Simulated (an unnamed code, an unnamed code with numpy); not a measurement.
# Cu2O (Cuprite): band edges, effective masses and transport

How do electrons and holes move in Cu2O (Cuprite)? Find the band edges, their curvature and the transport coefficients against doping.

Program: the unnamed code. Level of theory: DFT PBEsol, scalar-relativistic, plane waves, PAW. Results are calculated unless marked as measured.

**What experiment says.**

“Importance of surface oxygen vacancies for ultrafast hot carrier relaxation and transport in Cu2O” (2021, arxiv:2103.03167) quotes from earlier work for Cu2O, cuprite (literature value for bulk): band gap (direct band gap, experimental column) 2.17 eV.

For Cu2O, cuprite (earlier experiment), “Magneto-absorption spectra of hydrogen-like yellow exciton series in cuprous oxide: excitons in strong magnetic fields” (2018, pmc:5959916) quotes earlier work: effective mass (electron, lowest conduction band, in m0) 0.99 m0 [Literature cyclotron resonance value; may include polaronic enhancement].

This is a report of a sequence of runs, with most program output left out.

The database entry behind the starting cell differs from later determinations by our own check (0.1 to 0.3 % short, probably kX units), so it need not match the best structure at ambient conditions.

## (1) Set-up

The structure is cubic, space group Pn-3m (No. 224). The conventional cell has a = 4.260 Å, b = 4.260 Å, c = 4.260 Å, α = 90.00°, β = 90.00°, γ = 90.00°. Nearest to Cu lie 2 O at 1.84 Å. Nearest to O lie 4 Cu at 1.84 Å. Farther neighbours and most contacts between anions are not listed.

## (2) A first look on a coarse mesh

A cheap first run: it tells metal from semiconductor and sets the mesh and the occupations of what follows.

input.yaml

```yaml
crystal:
  lattice:
    - [4.26, 0.0, 0.0]
    - [0.0, 4.26, 0.0]
    - [0.0, 0.0, 4.26]
  atoms:
    - { symbol: Cu, position: [0.25, 0.25, 0.25] }
    - { symbol: Cu, position: [0.25, 0.75, 0.75] }
    - { symbol: Cu, position: [0.75, 0.75, 0.25] }
    - { symbol: Cu, position: [0.75, 0.25, 0.75] }
    - { symbol: O, position: [0.0, 0.0, 0.0] }
    - { symbol: O, position: [0.5, 0.5, 0.5] }
kpoints:
  mp_grid: { grid: [4, 4, 4] }
hamiltonian:
  xc: pbesol
scf:
  occupations: { method: gaussian, width: 0.1 }
output:
  forces: true
  stress: true
  eigenvalues: true
```

The run is started by

```bash
$ dft run input.yaml --threads 16 --pin off --max-ram 61440MiB --backend cuda --events-out ev --progress --plain --runs-dir out
```

It took 2.3 s on 1 × NVIDIA GB200 with 16 threads of Arm Neoverse V2, shared host; peak memory 1 GiB.

A gap read on the k-mesh alone can miss the band edges.

Numbers from this step:

```
free energy                         : -27473.9113 eV
pressure                            : -3.119 GPa
energy per atom                     : -4578.9852 eV
volume per atom                     : 12.88 Å³
VBM k                               : 0, 0, 0
CBM k                               : 0, 0, 0
gap on the ground-state mesh        : 0.4982 eV
direct gap on the ground-state mesh : 0.4982 eV
```

The cell starts stretched (-3.1 GPa), and the mesh shows a gap of 0.50 eV.

## (3) Relaxing the structure

Gaps and masses hang on the geometry, which is therefore relaxed at this level first.

input.yaml, the sections that differ from step 2:

```yaml
kpoints:
  mp_grid: { grid: [8, 8, 8] }
scf:
  occupations: { method: gaussian, width: 0.02 }
relax:
  adjacent_minimum: "off"
  f_tol: 0.005
  max_steps: 80
  cell: { stress_tol: 0.05 }
# crystal, hamiltonian, output: as in step 2
```

Wall time 5.1 s (1 × NVIDIA GB200 with 16 threads); peak memory 1.1 GiB; 17 s of CPU time.

Step by step:

| step | energy less that of the first step (eV) | largest force component (eV/Å) | pressure (GPa) | volume (Å³) |
| --- | --- | --- | --- | --- |
| 1 | 0.0000 | 0.0000 | -3.27 | 77.31 |
| 2 | -0.0175 | 0.0000 | -1.75 | 76.35 |
| 3 | -0.0259 | 0.0000 | 0.08 | 75.28 |
| 4 | -0.0258 | 0.0000 | 0.00 | 75.33 |
| 5 | -0.0213 | 0.0000 | -0.09 | 75.33 |
| 6 | -0.0215 | 0.0000 | 0.00 | 75.28 |
| 7 | -0.0214 | 0.0000 | 0.00 | 75.28 |

The log counts 2 steps on a newly chosen plane-wave basis, not all of them marked here; energy and pressure can jump at such steps.

Forces are held to the 48 operations that the run works with; a distortion that breaks them can't arise in this run.

| conventional cell, symmetrised | before | after | change |
| --- | --- | --- | --- |
| a (Å) | 4.260 | 4.222 | -0.9 % |
| b (Å) | 4.260 | 4.222 | -0.9 % |
| c (Å) | 4.260 | 4.222 | -0.9 % |
| volume (Å³/atom) | 12.88 | 12.55 | -2.6 % |

The relaxed structure:

```xyz
6
Lattice="4.2224 0.0000 0.0000 0.0000 4.2224 0.0000 0.0000 0.0000 4.2224" Properties=species:S:1:pos:R:3 pbc="T T T"
Cu    1.0556    1.0556    1.0556
Cu    1.0556    3.1668    3.1668
Cu    3.1668    3.1668    1.0556
Cu    3.1668    1.0556    3.1668
O     0.0000    0.0000    0.0000
O     2.1112    2.1112    2.1112
```

Numbers from this step:

```yaml
free_energy: -27473.9458 eV
pressure: -0.001789 GPa
energy_per_atom: -4578.9910 eV
volume_per_atom: 12.55 Å³
gap_on_the_ground_state_mesh: 0.5607 eV
direct_gap_on_the_ground_state_mesh: 0.5607 eV
```

The relaxation ends with a pressure of 0.00 GPa.

## (4) Tight relaxation

The runs that follow take small differences, which need a base closer to rest than an ordinary relaxation gives.

Changes to input.yaml since step 3:

```diff
@@ -2,5 +2,5 @@
   lattice:
-    - [4.26, 0.0, 0.0]
-    - [0.0, 4.26, 0.0]
-    - [0.0, 0.0, 4.26]
+    - [4.2223527861, 0.0, 0.0]
+    - [0.0, 4.2223527861, 0.0]
+    - [0.0, 0.0, 4.2223527861]
   atoms:
@@ -17,3 +17,3 @@
 scf:
-  occupations: { method: gaussian, width: 0.02 }
+  occupations: { method: fixed }
 output:
@@ -24,4 +24,4 @@
   adjacent_minimum: "off"
-  f_tol: 0.005
-  max_steps: 80
-  cell: { stress_tol: 0.05 }
+  f_tol: 0.001
+  max_steps: 60
+  cell: { stress_tol: 0.01 }
```

Wall time 3 s (1 × NVIDIA GB200 with 16 threads); peak memory 1.1 GiB; 6.4 s of CPU time.

Little changed from the start: no atom moved by 0.005 Å and no cell edge by 0.1 %.

This step gave:

```
pressure : -0.001808 GPa
```

## (5) Band mesh and path

Transport needs the bands over the whole zone. They are solved at fixed density on 10×10×10 points, with empty bands.

input.yaml, the sections that differ from step 4:

```yaml
kpoints:
  mp_grid: { grid: [8, 8, 8] }
  band_path:
    path:
      - [[0.0, 0.0, 0.0], [0.0, 0.5, 0.0], [0.5, 0.5, 0.0], [0.0, 0.0, 0.0], [0.5, 0.5, 0.5], [0.0, 0.5, 0.0]]
      - [[0.5, 0.5, 0.0], [0.5, 0.5, 0.5]]
    npoints: 8
scf:
  occupations: { method: gaussian, width: 0.01 }
  n_extra_bands: 12
output:
  eigenvalues: true
  boltztrap: { nscf_kmesh: [10, 10, 10] }
checkpoint:
  read: start.run
  write: ck
  compress: false
  write_wavefunctions: false
  write_every: 100000
# crystal, hamiltonian: as in step 4
# relax: removed
```

It took 2.4 s on 1 × NVIDIA GB200 with 16 threads; peak memory 1.1 GiB; 3.8 s of CPU time.

The electronic bands at the labelled points (eV, zero at the Fermi level of the run; v1 is the highest filled band, c1 the lowest empty one):

| point | v4 | v3 | v2 | v1 | c1 | c2 | c3 | c4 |
| --- | --- | --- | --- | --- | --- | --- | --- | --- |
| Γ | -1.89 | -0.28 | -0.28 | -0.28 | 0.28 | 0.77 | 0.77 | 7.75 |
| halfway | -1.89 | -1.74 | -0.44 | -0.44 | 0.81 | 1.73 | 2.27 | 6.68 |
| X | -1.52 | -1.52 | -0.70 | -0.70 | 2.00 | 2.00 | 3.87 | 3.87 |
| halfway | -1.58 | -1.58 | -0.85 | -0.85 | 1.95 | 1.95 | 3.59 | 3.59 |
| M | -1.54 | -1.54 | -0.97 | -0.97 | 1.58 | 1.58 | 3.58 | 3.58 |
| halfway | -1.83 | -1.59 | -0.89 | -0.58 | 1.21 | 2.19 | 2.86 | 5.07 |
| Γ | -1.89 | -0.28 | -0.28 | -0.28 | 0.28 | 0.77 | 0.77 | 7.75 |
| halfway | -1.82 | -1.18 | -1.18 | -0.78 | 1.60 | 2.82 | 2.82 | 4.33 |
| R | -1.31 | -0.87 | -0.87 | -0.87 | 2.05 | 2.05 | 2.05 | 4.65 |
| halfway | -1.60 | -1.42 | -1.01 | -0.88 | 2.02 | 2.63 | 2.70 | 4.22 |
| X | -1.52 | -1.52 | -0.70 | -0.70 | 2.00 | 2.00 | 3.87 | 3.87 |
| jump to M | -1.54 | -1.54 | -0.97 | -0.97 | 1.58 | 1.58 | 3.58 | 3.58 |
| halfway | -1.28 | -1.28 | -1.18 | -0.90 | 1.40 | 2.96 | 2.96 | 3.20 |
| R | -1.31 | -0.87 | -0.87 | -0.87 | 2.05 | 2.05 | 2.05 | 4.65 |

The path shows a direct gap of 0.56 eV (valence top at Γ, conduction bottom at Γ).

## (6) Effective masses

Central differences along 13 directions give the curvature at each extremum. Two step lengths are used, which the caption names.

input.yaml, the sections that differ from step 5:

```yaml
kpoints:
  mp_grid: { grid: [8, 8, 8] }
output:
  eigenvalues: true
  eigenstates:
    kpoints:
      - [0.0, 0.0, 0.0]
      - [0.005376067, 0.0, 0.0]
      - [0.0, 0.005376067, 0.0]
      - [0.0, 0.0, 0.005376067]
      - [0.003801453, 0.003801453, 0.0]
      - [0.003801453, -0.003801453, 0.0]
      - [0.003801453, 0.0, 0.003801453]
      - [0.003801453, 0.0, -0.003801453]
      [... 151 more points cut here ...]
# crystal, hamiltonian, scf, checkpoint: as in step 5
```

It took 2.5 s on 1 × NVIDIA GB200 with 16 threads; peak memory 1.1 GiB.

Numbers from this step:

```yaml
gap: 0.5607 eV
least_direct_gap_at_the_extrema: 0.5607 eV
```

Principal masses from central differences at 0.008 and 0.03 1/Å; none where several bands meet, where no mass tensor could be fitted or where the gap at the point is too small for a parabola. Band extrema:

| band | point | k1 | k2 | k3 | valleys in the zone | degeneracy | E - E_VBM (eV) | direct gap there (eV) | m1 (m_e) | m2 (m_e) | m3 (m_e) | DOS mass of one valley (m_e) | conductivity mass (m_e) | non-parabolicity (1/eV) |
| --- | --- | --- | --- | --- | --- | --- | --- | --- | --- | --- | --- | --- | --- | --- |
| conduction | (0,0,0) | 0 | 0 | 0 | 1 | 1 | 0.5607 | 0.5607 | 0.954 | 0.954 | 0.954 | 0.954 | 0.954 | - |
| valence | (0,0,0) | 0 | 0 | 0 | 1 | 3 | 0 | 0.5607 | - | - | - | - | - | - |
| valence | (-0.5,-0.5,-0.5) | -0.5 | -0.5 | -0.5 | 1 | 3 | -0.5893 | 2.916 | - | - | - | - | - | - |

Cartesian directions of the cell. Directional masses, by row:

| band | point | branch from the edge | offset from the edge (eV) | m along 100 (m_e) | m along 010 (m_e) | m along 001 (m_e) | m along 110 (m_e) | m along 101 (m_e) | m along 011 (m_e) | m along 111 (m_e) |
| --- | --- | --- | --- | --- | --- | --- | --- | --- | --- | --- |
| conduction | (0,0,0) | 1 | 0 | 0.951 | 0.951 | 0.951 | 0.953 | 0.953 | 0.953 | 0.957 |
| valence | (0,0,0) | 1 | 0 | 3.18 | 3.18 | 3.18 | 3.18 | 3.18 | 3.18 | 2.97 |
| valence | (0,0,0) | 2 | 0 | 3.18 | 3.18 | 3.18 | 0.411 | 0.411 | 0.411 | 0.222 |
| valence | (0,0,0) | 3 | 0 | 0.115 | 0.115 | 0.115 | 0.152 | 0.152 | 0.152 | 0.222 |
| valence | (-0.5,-0.5,-0.5) | 1 | 0 | 13.9 | 13.9 | 13.9 | 18.1 | 18.1 | 18.1 | 2.23 |
| valence | (-0.5,-0.5,-0.5) | 2 | 0 | 0.81 | 0.81 | 0.81 | 0.809 | 0.809 | 0.809 | 2.23 |
| valence | (-0.5,-0.5,-0.5) | 3 | 0 | 0.81 | 0.81 | 0.81 | 0.8 | 0.8 | 0.8 | 0.606 |

The refined gap is 0.561 eV, within a few meV of the value on the ground-state mesh. The valence top is threefold here, which spin–orbit coupling would split.

## (7) Boltzmann transport at constant relaxation time

The bands are interpolated by star functions and summed on a fine mesh. With rigid bands and one relaxation time τ, the Seebeck coefficient is free of τ and the conductivities scale with it.

This step: DFT PBEsol, scalar-relativistic, plane waves, PAW (unnamed code with numpy post-processing).

This step gave:

```yaml
hole_density_of_states_mass_at_300_k: 3.76 m_e, all valleys
electron_density_of_states_mass_at_300_k: 0.904 m_e, all valleys; rough where light
gap_used: 0.5607 eV
```

Rigid bands, constant relaxation time; rows that the mesh does not resolve are left out; x, y and z agree. Transport, by row, the first 40 of 48 rows:

| T (K) | doping (cm^-3, + holes) | mu - E_VBM (eV) | S x (uV/K) | sigma/tau x (1/(Ω m s)) | kappa_e/tau x (W/(m K s)) | S² sigma/tau x (W/(m K² s)) | R_H, B along z (cm³/C) | Lorenz number (1e-8 V²/K²) | conductivity mass (m_e) | minority/majority carriers | mean S with tau ~ 1/DOS (uV/K) |
| --- | --- | --- | --- | --- | --- | --- | --- | --- | --- | --- | --- |
| 300 | -1.00e21 | 0.9255 | -30.1 | 2.77e19 | 1.99e14 | 2.51e10 | -0.00623 | 2.39 | 1.02 | 5.20e-17 | -19.6 |
| 300 | -3.00e20 | 0.7258 | -65.4 | 8.32e18 | 5.74e13 | 3.55e10 | -0.0208 | 2.3 | 1.02 | 3.90e-13 | -44.2 |
| 300 | -1.00e20 | 0.6366 | -119.2 | 2.84e18 | 1.81e13 | 4.03e10 | -0.0624 | 2.13 | 0.994 | 3.70e-11 | -84.5 |
| 300 | -3.00e19 | 0.5808 | -201.1 | 8.70e17 | 5.18e12 | 3.52e10 | -0.208 | 1.99 | 0.972 | 1.10e-9 | -156.3 |
| 300 | -1.00e19 | 0.5447 | -288 | 2.93e17 | 1.69e12 | 2.43e10 | -0.624 | 1.92 | 0.961 | 1.30e-8 | -239 |
| 300 | -3.00e18 | 0.5109 | -388.9 | 8.84e16 | 5.04e11 | 1.34e10 | -2.08 | 1.9 | 0.956 | 1.60e-7 | -338 |
| 300 | -1.00e18 | 0.4817 | -482.7 | 2.95e16 | 1.68e11 | 6.88e9 | -6.24 | 1.89 | 0.955 | 1.50e-6 | -431.3 |
| 300 | -1.00e17 | 0.4218 | -680.5 | 2.96e15 | 1.72e10 | 1.37e9 | -62.4 | 1.94 | 0.954 | 1.50e-4 | -629 |
| 300 | 1.00e17 | 0.1942 | 847.1 | 1.84e15 | 1.08e10 | 1.32e9 | 129 | 1.96 | 1.53 | 1.50e-4 | 797.6 |
| 300 | 1.00e18 | 0.1346 | 649.3 | 1.84e16 | 1.01e11 | 7.76e9 | 12.9 | 1.84 | 1.53 | 1.50e-6 | 603 |
| 300 | 3.00e18 | 0.1061 | 554.7 | 5.52e16 | 3.04e11 | 1.70e10 | 4.32 | 1.84 | 1.53 | 1.70e-7 | 508.5 |
| 300 | 1.00e19 | 0.0746 | 451.3 | 1.84e17 | 1.02e12 | 3.75e10 | 1.3 | 1.84 | 1.53 | 1.50e-8 | 405.2 |
| 300 | 3.00e19 | 0.0451 | 357.7 | 5.51e17 | 3.06e12 | 7.05e10 | 0.433 | 1.85 | 1.53 | 1.60e-9 | 311.8 |
| 300 | 1.00e20 | 0.0101 | 257.5 | 1.82e18 | 1.04e13 | 1.21e11 | 0.131 | 1.9 | 1.54 | 1.20e-10 | 212.7 |
| 300 | 3.00e20 | -0.0292 | 172.5 | 5.39e18 | 3.22e13 | 1.60e11 | 0.0436 | 1.99 | 1.57 | 8.90e-12 | 130.3 |
| 300 | 1.00e21 | -0.0945 | 97.5 | 1.73e19 | 1.12e14 | 1.64e11 | 0.0122 | 2.17 | 1.63 | 2.10e-13 | 61.3 |
| 600 | -1.00e21 | 0.92 | -60.3 | 2.76e19 | 3.85e14 | 1.00e11 | -0.00631 | 2.32 | 1.02 | 9.50e-9 | -36.8 |
| 600 | -3.00e20 | 0.7132 | -119.6 | 8.33e18 | 1.06e14 | 1.19e11 | -0.0208 | 2.12 | 1.02 | 1.70e-6 | -87.9 |
| 600 | -1.00e20 | 0.6089 | -194.2 | 2.81e18 | 3.37e13 | 1.06e11 | -0.0624 | 2 | 1 | 3.90e-5 | -152.1 |
| 600 | -3.00e19 | 0.5288 | -288.7 | 8.50e17 | 1.02e13 | 7.09e10 | -0.208 | 2 | 0.995 | 6.10e-4 | -241.6 |
| 600 | -1.00e19 | 0.4671 | -375.7 | 2.87e17 | 4.44e12 | 4.05e10 | -0.614 | 2.58 | 0.988 | 0.006 | -330.7 |
| 600 | -3.00e18 | 0.406 | -429.7 | 9.43e16 | 4.70e12 | 1.74e10 | -1.74 | 8.3 | - | 0.062 | -421.9 |
| 600 | -1.00e18 | 0.3643 | -335.1 | 4.86e16 | 7.63e12 | 5.45e9 | -2.42 | 26.2 | - | 0.31 | -464.7 |
| 600 | -1.00e17 | 0.3369 | -120.4 | 3.70e16 | 9.73e12 | 5.37e8 | -1.18 | 43.8 | - | 0.88 | -454.3 |
| 600 | 1.00e17 | 0.3304 | -51.4 | 3.59e16 | 1.00e13 | 94800000 | -0.586 | 46.4 | - | 0.88 | -442.3 |
| 600 | 1.00e18 | 0.303 | 252.3 | 3.73e16 | 9.66e12 | 2.38e9 | 2.09 | 43.2 | - | 0.31 | -325.7 |
| 600 | 3.00e18 | 0.2618 | 515 | 6.05e16 | 6.36e12 | 1.60e10 | 2.84 | 17.5 | - | 0.062 | 56.9 |
| 600 | 1.00e19 | 0.2023 | 529.9 | 1.74e17 | 3.84e12 | 4.89e10 | 1.17 | 3.67 | 1.63 | 0.0063 | 402.7 |
| 600 | 3.00e19 | 0.145 | 448.6 | 5.14e17 | 6.18e12 | 1.04e11 | 0.403 | 2 | 1.64 | 7.00e-4 | 385.3 |
| 600 | 1.00e20 | 0.0802 | 347.7 | 1.71e18 | 1.86e13 | 2.06e11 | 0.121 | 1.82 | 1.65 | 6.00e-5 | 292.7 |
| 600 | 3.00e20 | 0.0163 | 256.9 | 5.06e18 | 5.55e13 | 3.34e11 | 0.0397 | 1.83 | 1.67 | 5.80e-6 | 203.4 |
| 600 | 1.00e21 | -0.0695 | 165 | 1.63e19 | 1.85e14 | 4.44e11 | 0.0112 | 1.89 | 1.73 | 3.30e-7 | 113.7 |
| 900 | -1.00e21 | 0.9093 | -89.4 | 2.75e19 | 5.65e14 | 2.20e11 | -0.00652 | 2.28 | 1.02 | 7.90e-6 | -54.5 |
| 900 | -3.00e20 | 0.6905 | -161.1 | 8.32e18 | 1.57e14 | 2.16e11 | -0.021 | 2.09 | 1.02 | 4.40e-4 | -122.3 |
| 900 | -1.00e20 | 0.5662 | -239.7 | 2.82e18 | 6.05e13 | 1.62e11 | -0.0617 | 2.39 | 1.01 | 0.0066 | -198 |
| 900 | -3.00e19 | 0.4643 | -294 | 9.47e17 | 5.30e13 | 8.18e10 | -0.17 | 6.22 | - | 0.076 | -282.8 |
| 900 | -1.00e19 | 0.403 | -228.6 | 5.16e17 | 7.84e13 | 2.70e10 | -0.23 | 16.9 | - | 0.35 | -325.7 |
| 900 | -3.00e18 | 0.3746 | -130.4 | 4.24e17 | 9.26e13 | 7.21e9 | -0.178 | 24.3 | - | 0.72 | -331.3 |
| 900 | -1.00e18 | 0.3661 | -91.3 | 4.08e17 | 9.60e13 | 3.40e9 | -0.145 | 26.2 | - | 0.9 | -329.4 |
| 900 | -1.00e17 | 0.3622 | -72.4 | 4.02e17 | 9.73e13 | 2.11e9 | -0.128 | 26.9 | - | 0.99 | -327.8 |

Mean of the diagonal. Table of Seebeck coefficient by p-type doping:

| p-type doping (cm^-3) | 300 K (μV/K) | 600 K (μV/K) | 900 K (μV/K) |
| --- | --- | --- | --- |
| 1.0e17 | 847 | -51.4 | -68.1 |
| 1.0e18 | 649 | 252 | -48.5 |
| 3.0e18 | 555 | 515 | -3.3 |
| 1.0e19 | 451 | 530 | 150 |
| 3.0e19 | 358 | 449 | 363 |
| 1.0e20 | 258 | 348 | 384 |
| 3.0e20 | 172 | 257 | 306 |
| 1.0e21 | 97.5 | 165 | 210 |

The density of states has structure finer than the step of the table below, so its rows give means over 0.1 eV, whole bins alone (the curve runs from -1.5 to 2.06 eV). Peaks (eV: height): -1.28: 12.2, -0.62: 17.6, 1.90: 3.67.

The density of states by energy, zero at the valence-band maximum; means over each step:

| energy (eV) | density of states (states/eV/cell) |
| --- | --- |
| -1.4 | 7.03 |
| -1.3 | 10.8 |
| -1.2 | 6.51 |
| -1.1 | 3.19 |
| -1.0 | 2.87 |
| -0.9 | 2.65 |
| -0.8 | 3.37 |
| -0.7 | 7.84 |
| -0.6 | 11.8 |
| -0.5 | 6.41 |
| -0.4 | 4.62 |
| -0.3 | 2.77 |
| -0.2 | 1.84 |
| -0.1 | 1.10 |
| 0.0 | 0.277 |
| 0.1 | 0 |
| 0.2 | 0 |
| 0.3 | 0 |
| 0.4 | 0 |
| 0.5 | 5.0e-4 |
| 0.6 | 0.0816 |
| 0.7 | 0.191 |
| 0.8 | 0.251 |
| 0.9 | 0.305 |
| 1.0 | 0.347 |
| 1.1 | 0.434 |
| 1.2 | 0.514 |
| 1.3 | 0.619 |
| 1.4 | 0.733 |
| 1.5 | 0.906 |
| 1.6 | 1.30 |
| 1.7 | 1.65 |
| 1.8 | 2.12 |
| 1.9 | 3.20 |
| 2.0 | 3.03 |

The hot, lightly doped rows show conduction by both carriers. Its onset is set by the gap, which a semilocal level does not get right.

Settings: bands on 10×10×10 points, 416 star functions (5 a point), sums on 70×70×70; no shift of the gap.

The thermal density-of-states mass of electrons, 0.90 mₑ, agrees with 0.95 mₑ from the curvature and the valley count.

## (8) Summary of results

* gap: 0.561 eV, direct
* valence-band maximum: k = (0, 0, 0)
* conduction-band minimum: k = (0, 0, 0)
* electron masses (mₑ): 0.954, 0.954, 0.954
* hole masses along [100], from the top branch down (mₑ): 3.18, 3.18, 0.115
* hole masses along [111], from the top branch down (mₑ): 2.97, 0.222, 0.222
* Seebeck coefficient at 300 K, n-type 1e19 cm⁻³ (x, y, z): -288, -288, -288 µV/K
* Seebeck coefficient at 300 K, p-type 1e19 cm⁻³ (x, y, z): 451, 451, 451 µV/K

**Reading.** Cu2O (Cuprite) has a direct gap of 0.56 eV at this level, from k = (0, 0, 0) to k = (0, 0, 0), with conductivity masses of 0.95 mₑ (from the curvature) for electrons and 1.5 mₑ (thermal average) for holes. The conduction valley is nearly isotropic. The valence top is 3-fold degenerate, so holes have several branches whose masses depend on direction. At 1e20 cm⁻³ and 300 K the power factor over τ is larger for holes, by a factor of 3.0; equal relaxation times are assumed, which favours heavy bands. At low doping and high temperature, carriers excited across this gap cut the Seebeck coefficient and raise the Lorenz number. Between 1e17 and 1e18 cm⁻³ the Seebeck coefficient of holes falls by 198 µV/K, the (k/e) ln 10 = 198 µV/K a decade of a non-degenerate gas. Semilocal functionals usually give gaps that are too small, and light masses that are too light along with them. Without spin–orbit coupling the valence top is threefold; the coupling would split off one band and change the heavy-hole masses. Heavy hole masses rest on level differences of a few meV, which the changing plane-wave count disturbs at this cutoff; they can be off by a quarter.

Comparison with the measured values:

| quantity | measured | PBEsol |
| --- | --- | --- |
| band gap (direct gap) (eV) | 2.17 | 0.56 (-1.61 eV) |
| effective mass (band mass at the minimum) (m_e) | 0.99 | 0.95 (-3.6 %) |

Measured values from arxiv:2103.03167 (2021) and pmc:5959916 (2018).

How well it matches: The band gap is off by -1.61 eV: a clear miss. Local and semilocal functionals usually give gaps below the measured ones. Zero-point and thermal motion shift the measured gap. The effective mass is off by -3.6 %: good agreement.

[Launcher and loader lines and one remark on files are left out of these logs.]

[Logs are printed without paths, hosts, clocks, repeated set-up lines and the standing remarks that a program may print on its own settings, such as how far it seeks lower states.]

[Hosts, paths, dates, database ids (printed as entryN), source tags and the programs' standing remarks are cut or masked in the printed files.]
